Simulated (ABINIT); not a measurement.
An input for ABINIT 10.8.3 (GeS (Pnma)):

```
acell 3*1.0 Angstrom
rprim 
  10.481000000000 0.000000000000 0.000000000000
  0.000000000000 3.646000000000 0.000000000000
  0.000000000000 0.000000000000 4.299000000000
ntypat 2
znucl 32 16
natom 8
typat 1 1 1 1 2 2 2 2
xred 
  0.122100000000 0.250000000000 0.127700000000
  0.377900000000 0.750000000000 0.627700000000
  0.622100000000 0.250000000000 0.372300000000
  0.877900000000 0.750000000000 0.872300000000
  0.849500000000 0.250000000000 0.502300000000
  0.650500000000 0.750000000000 0.002300000000
  0.349500000000 0.250000000000 0.997700000000
  0.150500000000 0.750000000000 0.497700000000
pp_dirpath "pseudos"
pseudos "Ge.upf, S.upf"
ecut 56
ngkpt 1 2 2
nshiftk 1
shiftk 0 0 0
kptopt 1
chksymbreak 0
iscf -2
irdden 1
istwfk *1
nband 148
nbdbuf 12
tolwfr 1e-09
nstep 60
prtvol 0
indata_prefix "in"
outdata_prefix "out"
tmpdata_prefix "tmp"
```

```sh
OMP_NUM_THREADS=4 mpirun -n 4 abinit run.abi > log
```

How long will it take on 4 MPI ranks of Arm Neoverse V2, shared host, and how much memory?

It took 77 s; on shared hardware allow 38 s to 2.6 min. Peak host memory was 0.61 GiB.

[Paths, hosts, dates, memory and timing lines, banners, echoed tables and standing remarks are left out of the program output.]

[Logs are printed without paths, hosts, clocks, repeated set-up lines and the standing remarks that a program may print on its own settings, such as how far it seeks lower states.]

[Runs of the session that timed out or met a known fault of the program may be left out.]

[Hosts, paths, dates, database ids (printed as entryN), source tags and the programs' standing remarks are cut or masked in the printed files.]

[G0W0 gaps are taken among the corrected bands and points alone; a level outside them can change the order at an edge.]

[Where the unnamed code stands beside ABINIT at settings called matched, ABINIT's density can come from a denser mesh and the files from another edition; pairs whose starting gaps differed by over 0.03 eV were left out, so agreement reads better than it is.]
